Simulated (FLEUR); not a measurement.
## Magnetic state of MnPSe3 from several starts

Aim: find out whether MnPSe3 carries moments, and which collinear order costs least.

Calculated with FLEUR MaX-R8.1; PBE with U = 4 eV on Mn d; all-electron FLAPW, Dirac cores, scalar-relativistic bands.

**What experiment says.**

“Magnetic exchange interactions in the van der Waals layered antiferromagnet MnPSe3” (2020, arxiv:2010.08394) reports for MnPSe3, rhombohedral van der Waals layered, by neutron powder diffraction, magnetic refinement (powder annealed from the elements at 730 C): moment (ordered moment per Mn2+) 3.83 ± 0.03 μB [refined ordered moment, well below the 5 muB spin-only value; in-plane direction …].

Most raw output is cut from this account.

### 1. The starting structure

The structure is trigonal, space group R-3 (No. 148). Conventional cell: a = 6.400 Å, b = 6.400 Å, c = 20.716 Å, α = 90.00°, β = 90.00°, γ = 120.00°. Nearest to Mn lie 6 Se at 2.73 to 2.74 Å. P has 3 Se at 2.19 Å and 1 P at 2.22 Å nearest. Nearest to Se lie 1 P at 2.19 Å and 2 Mn at 2.73 to 2.74 Å. Farther neighbours and most contacts between anions are not listed.

Coordinates:

```cif
data_structure
_symmetry_space_group_name_H-M 'R-3:H'
_symmetry_Int_Tables_number 148
_cell_length_a 6.3996
_cell_length_b 6.3996
_cell_length_c 20.7165
_cell_angle_alpha 90.000
_cell_angle_beta 90.000
_cell_angle_gamma 120.000
_cell_volume 734.76
loop_
_atom_site_label
_atom_site_type_symbol
_atom_site_symmetry_multiplicity
_atom_site_Wyckoff_symbol
_atom_site_fract_x
_atom_site_fract_y
_atom_site_fract_z
_atom_site_occupancy
Mn1 Mn 6 c 0.66667 0.33333 0.16572 1
P1 P 6 c 0.33333 0.66667 0.22025 1
Se1 Se 18 f 0.33065 0.99556 0.08450 1
```

The cell comes from a database of computed structures and need not be the stable phase.

### 2. Start 1: ferro ++

The parallel start is the test of whether parallel moments hold. The U counters the self-interaction that shrinks the moments of a localised shell.

inpgen writes inp.xml from crystal.txt; cutoffs, mixing, functional, smearing and local orbitals are then set in the file. The k list default-1 (kpts.xml, not shown) is a Γ-centred 4×4×4 mesh; where the ranks do not divide the number of points, some are split in two of half the weight.

Contents of inp.xml:

```
<?xml version="1.0" encoding="UTF-8" standalone="no"?>
<fleurInput fleurInputVersion="0.39">
   <comment>
      MnPSe3
   </comment>
   <calculationSetup>
      <cutoffs Kmax="4.4" Gmax="13.2" GmaxXC="13.2" numbands="0"/>
      <scfLoop itmax="120" minDistance="0.0001" maxIterBroyd="15" imix="Anderson" alpha="0.05" precondParam="0.0" spinf="2.0" sdNocoIR="T"/>
      <coreElectrons ctail="T" frcor="F" kcrel="0" coretail_lmax="0"/>
      <xcFunctional name="pbe" relativisticCorrections="F"/>
      <magnetism jspins="2"/>
      <soc l_soc="F" theta="0.0" phi="0.0" spav="F"/>
      <expertModes spex="0" secvar="F"/>
      <geometryOptimization l_f="F" forcealpha="1.0" forcemix="BFGS" epsdisp="0.00001" epsforce="0.00001"/>
      <ldaU l_linMix="F" mixParam="0.05" spinf="1.0"/>
   </calculationSetup>
   <cell>
      <bzIntegration valenceElectrons="136.0" mode="hist" fermiSmearingEnergy="0.00183747">
         <kPointListSelection listName="default-1"/>
         <xi:include xmlns:xi="http://www.w3.org/2001/XInclude" href="kpts.xml"> </xi:include>
      </bzIntegration>
      <xi:include xmlns:xi="http://www.w3.org/2001/XInclude" href="sym.xml"> </xi:include>
      <bulkLattice scale="1.0">
         <bravaisMatrix>
            <row-1>    6.0467086853120273     3.4910688871736784    13.0494991719732827</row-1>
            <row-2>   -6.0467086853120273     3.4910688871736784    13.0494991719732827</row-2>
            <row-3>    0.0000000000000000    -6.9821377743473567    13.0494991719732827</row-3>
         </bravaisMatrix>
      </bulkLattice>
   </cell>
   <atomSpecies>
      <species name="Manganese 4.500" element="Mn" atomicNumber="25">
         <mtSphere radius="2.59" gridPoints="857" logIncrement="0.014"/>
         <atomicCutoffs lmax="10" lnonsphr="8"/>
         <electronConfig flipSpins="F">
            <coreConfig>(1s1/2) (2s1/2) (2p1/2) (2p3/2)</coreConfig>
            <valenceConfig>(3s1/2) (3p1/2) (3p3/2) (4s1/2) (3d3/2) (3d5/2)</valenceConfig>
            <stateOccupation state="(3d3/2)" spinUp="1.75" spinDown="0.25"/>
            <stateOccupation state="(3d5/2)" spinUp="3.0" spinDown="0.0"/>
         </electronConfig>
         <energyParameters s="4" p="4" d="3" f="4"/>
         <ldaU l="2" U="4.0" J="0.0" l_amf="F"/>
         <lo type="SCLO" l="0" n="3" eDeriv="0"/>
         <lo type="SCLO" l="1" n="3" eDeriv="0"/>
      </species>
      <species name="Phosphorous (P)" element="P" atomicNumber="15">
         <mtSphere radius="1.6" gridPoints="529" logIncrement="0.021"/>
         <atomicCutoffs lmax="6" lnonsphr="4"/>
         <electronConfig flipSpins="F">
            <coreConfig>(1s1/2) (2s1/2) (2p1/2) (2p3/2)</coreConfig>
            <valenceConfig>(3s1/2) (3p1/2) (3p3/2)</valenceConfig>
            <stateOccupation state="(3p1/2)" spinUp="0.500000" spinDown="0.500000"/>
            <stateOccupation state="(3p3/2)" spinUp="1.000000" spinDown="1.000000"/>
         </electronConfig>
         <energyParameters s="3" p="3" d="3" f="4"/>
      </species>
      <species name="Selenium (Se)" element="Se" atomicNumber="34">
         <mtSphere radius="2.45" gridPoints="811" logIncrement="0.015"/>
         <atomicCutoffs lmax="10" lnonsphr="8"/>
         <electronConfig flipSpins="F">
            <coreConfig>(1s1/2) (2s1/2) (2p1/2) (2p3/2) (3s1/2) (3p1/2) (3p3/2)</coreConfig>
            <valenceConfig>(4s1/2) (3d3/2) (3d5/2) (4p1/2) (4p3/2)</valenceConfig>
            <stateOccupation state="(4p1/2)" spinUp="0.666667" spinDown="0.666667"/>
            <stateOccupation state="(4p3/2)" spinUp="1.333333" spinDown="1.333333"/>
         </electronConfig>
         <energyParameters s="4" p="4" d="3" f="4"/>
      </species>
   </atomSpecies>
   <atomGroups>
      <atomGroup species="Manganese 4.500">
         <relPos label="                   1">-.1676171400 -.1676171400 -.1676171400</relPos>
         <relPos label="                   2">.1676171400 .1676171400 .1676171400</relPos>
         <force calculate="T" relaxXYZ="TTT"/>
      </atomGroup>
      <atomGroup species="Phosphorous (P)">
         <relPos label="                   3">-.4464206100 -.4464206100 -.4464206100</relPos>
         <relPos label="                   4">.4464206100 .4464206100 .4464206100</relPos>
         <force calculate="T" relaxXYZ="TTT"/>
      </atomGroup>
      <atomGroup species="Selenium (Se)">
         <relPos label="                   5">.4151439300 -.2505862000 .0889330100</relPos>
         <relPos label="                   6">.0889330100 .4151439300 -.2505862000</relPos>
         <relPos label="                   7">-.2505862000 .0889330100 .4151439300</relPos>
         <relPos label="                   8">-.4151439300 .2505862000 -.0889330100</relPos>
         <relPos label="                   9">-.0889330100 -.4151439300 .2505862000</relPos>
         <relPos label="                  10">.2505862000 -.0889330100 -.4151439300</relPos>
         <force calculate="T" relaxXYZ="TTT"/>
      </atomGroup>
   </atomGroups>
   <output dos="F" band="F" slice="F">
      <bandDOS minEnergy="-.5*Htr" maxEnergy="0.5*Htr" sigma="0.015" storeEVData="T"/>
      <plotting iplot="0" polar="F">
         <plot TwoD="T" vec1="  1.0  0.0  0.0" vec2="  0.0  1.0  0.0" vec3="  0.0  0.0  1.0" zero="  0.0  0.0  0.0" file="plot"/>
      </plotting>
      <moessbauerParams electricFieldGradient="F" isomerShift="F" coreHyperfine="F" valenceHyperfine="F"/>
   </output>
</fleurInput>
```

Contents of crystal.txt:

```
MnPSe3
&input film=F cartesian=F /
3.19978043728  1.84739409681  6.90549757560
-3.19978043728  1.84739409681  6.90549757560
0.00000000000  -3.69478819362  6.90549757560
1.8897261246
1.0 1.0 1.0

10
25 0.83238286000  0.83238286000  0.83238286000 : 4.500
25 0.16761714000  0.16761714000  0.16761714000 : 4.500
15 0.55357939000  0.55357939000  0.55357939000
15 0.44642061000  0.44642061000  0.44642061000
34 0.41514393000  0.74941380000  0.08893301000
34 0.08893301000  0.41514393000  0.74941380000
34 0.74941380000  0.08893301000  0.41514393000
34 0.58485607000  0.25058620000  0.91106699000
34 0.91106699000  0.58485607000  0.25058620000
34 0.25058620000  0.91106699000  0.58485607000

&kpt div1=4 div2=4 div3=4 gamma=T /
```

Run with:

```sh
$ OMP_NUM_THREADS=1 inpgen -f crystal.txt > inpgen.log  # inp.xml is then edited as shown
$ OMP_NUM_THREADS=1 mpirun -n 4 fleur_MPI > fleur.log
```

The job ended after 7 min (4 MPI ranks of AMD EPYC 9R14 (Zen 4), shared host; peak memory 1.5 GiB).

Spin moment in the muffin-tin sphere by atom:

```
atom  spin moment in the muffin-tin sphere (μB)
 Mn1                                       4.67
 Mn2                                       4.67
  P3                                       0.01
  P4                                       0.01
 Se5                                       0.03
 Se6                                       0.03
 Se7                                       0.03
 Se8                                       0.03
 Se9                                       0.03
Se10                                       0.03
```

Numbers from this step:

```yaml
free_energy: -478452.0572 eV
program_s_band_gap_on_this_mesh_in_a_metal_only_a_level_spacing: 1.561 eV
magnetization: 10 μB
final_state: ferromagnetic
```

After 19 cycles the largest moment stands at 4.67 μB.

### 3. Run 2 (antiferro +-)

An opposed order shows whether neighbours prefer unlike signs.

inp.xml, as its differences from that of step 2:

```diff
@@ -45,2 +45,16 @@
       </species>
+      <species name="Manganese -4.500" element="Mn" atomicNumber="25">
+         <mtSphere radius="2.59" gridPoints="857" logIncrement="0.014"/>
+         <atomicCutoffs lmax="10" lnonsphr="8"/>
+         <electronConfig flipSpins="F">
+            <coreConfig>(1s1/2) (2s1/2) (2p1/2) (2p3/2)</coreConfig>
+            <valenceConfig>(3s1/2) (3p1/2) (3p3/2) (4s1/2) (3d3/2) (3d5/2)</valenceConfig>
+            <stateOccupation state="(3d3/2)" spinUp="0.25" spinDown="1.75"/>
+            <stateOccupation state="(3d5/2)" spinUp="0.0" spinDown="3.0"/>
+         </electronConfig>
+         <energyParameters s="4" p="4" d="3" f="4"/>
+         <ldaU l="2" U="4.0" J="0.0" l_amf="F"/>
+         <lo type="SCLO" l="0" n="3" eDeriv="0"/>
+         <lo type="SCLO" l="1" n="3" eDeriv="0"/>
+      </species>
       <species name="Phosphorous (P)" element="P" atomicNumber="15">
@@ -71,2 +85,5 @@
          <relPos label="                   1">-.1676171400 -.1676171400 -.1676171400</relPos>
+         <force calculate="T" relaxXYZ="TTT"/>
+      </atomGroup>
+      <atomGroup species="Manganese -4.500">
          <relPos label="                   2">.1676171400 .1676171400 .1676171400</relPos>
@@ -76,2 +93,5 @@
          <relPos label="                   3">-.4464206100 -.4464206100 -.4464206100</relPos>
+         <force calculate="T" relaxXYZ="TTT"/>
+      </atomGroup>
+      <atomGroup species="Phosphorous (P)">
          <relPos label="                   4">.4464206100 .4464206100 .4464206100</relPos>
@@ -83,2 +103,5 @@
          <relPos label="                   7">-.2505862000 .0889330100 .4151439300</relPos>
+         <force calculate="T" relaxXYZ="TTT"/>
+      </atomGroup>
+      <atomGroup species="Selenium (Se)">
          <relPos label="                   8">-.4151439300 .2505862000 -.0889330100</relPos>
```

crystal.txt, as its differences from that of step 2:

```diff
@@ -10,3 +10,3 @@
 25 0.83238286000  0.83238286000  0.83238286000 : 4.500
-25 0.16761714000  0.16761714000  0.16761714000 : 4.500
+25 0.16761714000  0.16761714000  0.16761714000 : -4.500
 15 0.55357939000  0.55357939000  0.55357939000
```

Elapsed: 19 min, on 4 MPI ranks; peak memory 2.1 GiB.

Spin moment in the muffin-tin sphere by atom:

```
atom  spin moment in the muffin-tin sphere (μB)
 Mn1                                       4.65
 Mn2                                      -4.65
  P3                                       0.00
  P4                                       0.00
 Se5                                       0.00
 Se6                                       0.00
 Se7                                       0.00
 Se8                                       0.00
 Se9                                       0.00
Se10                                       0.00
```

This step gave:

* free energy: -478452.0962 eV
* program's band gap on this mesh (in a metal only a level spacing): 2.041 eV
* magnetization: 0 μB
* final state: antiferromagnetic

It lies 19.5 meV a seeded atom under the first start, and its largest moment is 4.65 μB against 4.67 μB.

### 4. Start 3: no spin polarisation

A spinless run shows what the cell costs with no moments; under a U that can hold a penalty on part-filled orbitals beside the lost exchange.

inp.xml, as its differences from that of step 3:

```diff
@@ -10,3 +10,3 @@
       <xcFunctional name="pbe" relativisticCorrections="F"/>
-      <magnetism jspins="2"/>
+      <magnetism jspins="1"/>
       <soc l_soc="F" theta="0.0" phi="0.0" spav="F"/>
@@ -31,3 +31,3 @@
    <atomSpecies>
-      <species name="Manganese 4.500" element="Mn" atomicNumber="25">
+      <species name="Manganese (Mn)" element="Mn" atomicNumber="25">
          <mtSphere radius="2.59" gridPoints="857" logIncrement="0.014"/>
@@ -37,18 +37,4 @@
             <valenceConfig>(3s1/2) (3p1/2) (3p3/2) (4s1/2) (3d3/2) (3d5/2)</valenceConfig>
-            <stateOccupation state="(3d3/2)" spinUp="1.75" spinDown="0.25"/>
-            <stateOccupation state="(3d5/2)" spinUp="3.0" spinDown="0.0"/>
-         </electronConfig>
-         <energyParameters s="4" p="4" d="3" f="4"/>
-         <ldaU l="2" U="4.0" J="0.0" l_amf="F"/>
-         <lo type="SCLO" l="0" n="3" eDeriv="0"/>
-         <lo type="SCLO" l="1" n="3" eDeriv="0"/>
-      </species>
-      <species name="Manganese -4.500" element="Mn" atomicNumber="25">
-         <mtSphere radius="2.59" gridPoints="857" logIncrement="0.014"/>
-         <atomicCutoffs lmax="10" lnonsphr="8"/>
-         <electronConfig flipSpins="F">
-            <coreConfig>(1s1/2) (2s1/2) (2p1/2) (2p3/2)</coreConfig>
-            <valenceConfig>(3s1/2) (3p1/2) (3p3/2) (4s1/2) (3d3/2) (3d5/2)</valenceConfig>
-            <stateOccupation state="(3d3/2)" spinUp="0.25" spinDown="1.75"/>
-            <stateOccupation state="(3d5/2)" spinUp="0.0" spinDown="3.0"/>
+            <stateOccupation state="(3d3/2)" spinUp="1.000000" spinDown="1.000000"/>
+            <stateOccupation state="(3d5/2)" spinUp="1.500000" spinDown="1.500000"/>
          </electronConfig>
@@ -83,7 +69,4 @@
    <atomGroups>
-      <atomGroup species="Manganese 4.500">
+      <atomGroup species="Manganese (Mn)">
          <relPos label="                   1">-.1676171400 -.1676171400 -.1676171400</relPos>
-         <force calculate="T" relaxXYZ="TTT"/>
-      </atomGroup>
-      <atomGroup species="Manganese -4.500">
          <relPos label="                   2">.1676171400 .1676171400 .1676171400</relPos>
@@ -93,5 +76,2 @@
          <relPos label="                   3">-.4464206100 -.4464206100 -.4464206100</relPos>
-         <force calculate="T" relaxXYZ="TTT"/>
-      </atomGroup>
-      <atomGroup species="Phosphorous (P)">
          <relPos label="                   4">.4464206100 .4464206100 .4464206100</relPos>
@@ -103,5 +83,2 @@
          <relPos label="                   7">-.2505862000 .0889330100 .4151439300</relPos>
-         <force calculate="T" relaxXYZ="TTT"/>
-      </atomGroup>
-      <atomGroup species="Selenium (Se)">
          <relPos label="                   8">-.4151439300 .2505862000 -.0889330100</relPos>
```

crystal.txt, as its differences from that of step 3:

```diff
@@ -9,4 +9,4 @@
 10
-25 0.83238286000  0.83238286000  0.83238286000 : 4.500
-25 0.16761714000  0.16761714000  0.16761714000 : -4.500
+25 0.83238286000  0.83238286000  0.83238286000
+25 0.16761714000  0.16761714000  0.16761714000
 15 0.55357939000  0.55357939000  0.55357939000
```

It took 7.6 min on 4 MPI ranks; peak memory 1.3 GiB.

Numbers from this step:

| Quantity | Value |
| --- | --- |
| free energy | -478443.2509 eV |
| program's band gap on this mesh (in a metal only a level spacing) | 0.01121 eV |
| final state | non-magnetic (no spin polarisation) |

It lies 4403 meV a seeded atom over the first start.

### 5. The states side by side

Free energies are divided by the number of seeded atoms.

Orders:

```
               start        final state  typed order kept  energy over the lowest (meV a seeded atom)  largest sphere moment (μB)  net moment (μB a primitive cell)  mesh matched  CPU time (s)
            ferro ++      ferromagnetic               yes                                        19.5                       4.673                                10           yes          1681
        antiferro +-  antiferromagnetic               yes                                           0                       4.653                                 0           yes          4600
no spin polarisation       non-magnetic                 -                                        4423                           0                                 0           yes          1811
```

### 6. Summary of results

- lowest state found: antiferromagnetic (typed antiferro +-)
- largest site spin moment: 4.65 μB
- next finished state: ferromagnetic, 19.5 meV a seeded atom higher
- spinless run over the lowest (under a U no clean measure of the moments): 4423 meV a seeded atom

In words: The lowest state found is antiferromagnetic, reached from the start antiferro +-, with moments up to 4.65 μB. The next finished state costs 19 meV a seeded atom. Under a U a spinless run can be left with part-filled orbitals, which the U penalises, or fall into a low-spin state, so its energy is no clean measure of what the moments gain. Only 3 starts were tried; other patterns of signs, canted and longer-period orders were not. Computed site moments are spin alone, inside the muffin-tin sphere; measured ones also hold the orbital part and what lies outside the sphere, and fluctuations can lower them. Core electrons leak out of the spheres (0.020 e), which costs some accuracy.

Computed beside measured:

```
        quantity  measured  PBE with U = 4 eV on Mn d
moment (Mn) (μB)      3.83             4.65 (+21.5 %)
```

Measured values from arxiv:2010.08394 (2020).

Verdict: The moment is off by +21.5 %. No cell relaxation is part of this session.

[Logs and program files are shortened in this print: banners, set-up blocks, solver, clock and traceback lines can be left out without a mark of their own.]

[Logs are printed without paths, hosts, clocks, repeated set-up lines and the standing remarks that a program may print on its own settings, such as how far it seeks lower states.]

[Hosts, paths, dates, database ids (printed as entryN), source tags and the programs' standing remarks are cut or masked in the printed files.]

[Where a cell is said to come from a database of computed structures, the database is the Materials Project.]
